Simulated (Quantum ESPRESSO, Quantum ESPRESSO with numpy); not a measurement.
Entries from a set of simulations; values are calculated unless marked as measured.

```
Band extrema and thermoelectric coefficients of ZnCdS2
1.0
     3.88471    0.00000    0.00000
    -1.94236    3.36426    0.00000
     0.00000    0.00000    6.46139
Zn Cd S
1 1 2
Direct
  0.00000 0.00000 0.99898
  0.33333 0.66667 0.50811
  0.33333 0.66667 0.89200
  0.00000 0.00000 0.35292
# method: DFT LDA, scalar-relativistic, plane waves, GBRV ultrasoft pseudopotentials
# program: Quantum ESPRESSO 7.5 and Quantum ESPRESSO with numpy post-processing
# settings of one run: cutoff 45 Ry, 9×9×4 k-mesh, fixed occupations, SCF threshold 1.00e-11 Ry
# cost: 6 runs, 6.2 min in all on 4 MPI ranks of Intel Xeon Platinum 8488C (Sapphire Rapids), shared host (the runs of this entry)
# notes: Semilocal functionals usually give gaps that are too small, and light masses that are too light along with them. Spin–orbit coupling is left out, which can shift and split bands of the heavier elements.
# gap: 1.266 eV, direct
# valence-band maximum: Γ
# conduction-band minimum: Γ
# electron masses (mₑ): 0.132, 0.141, 0.141
# hole masses along [100], from the top branch down (mₑ): 1.61, 0.143
# hole masses along [001], from the top branch down (mₑ): 1.65, 1.65
# Seebeck coefficient at 300 K, p-type 1e19 cm⁻³ (x, y, z): 370, 370, 365 µV/K
```

[Launcher and loader lines and one remark on files are left out of these logs.]

[Logs are printed without paths, hosts, clocks, repeated set-up lines and the standing remarks that a program may print on its own settings, such as how far it seeks lower states.]

[Hosts, paths, dates, database ids (printed as entryN), source tags and the programs' standing remarks are cut or masked in the printed files.]
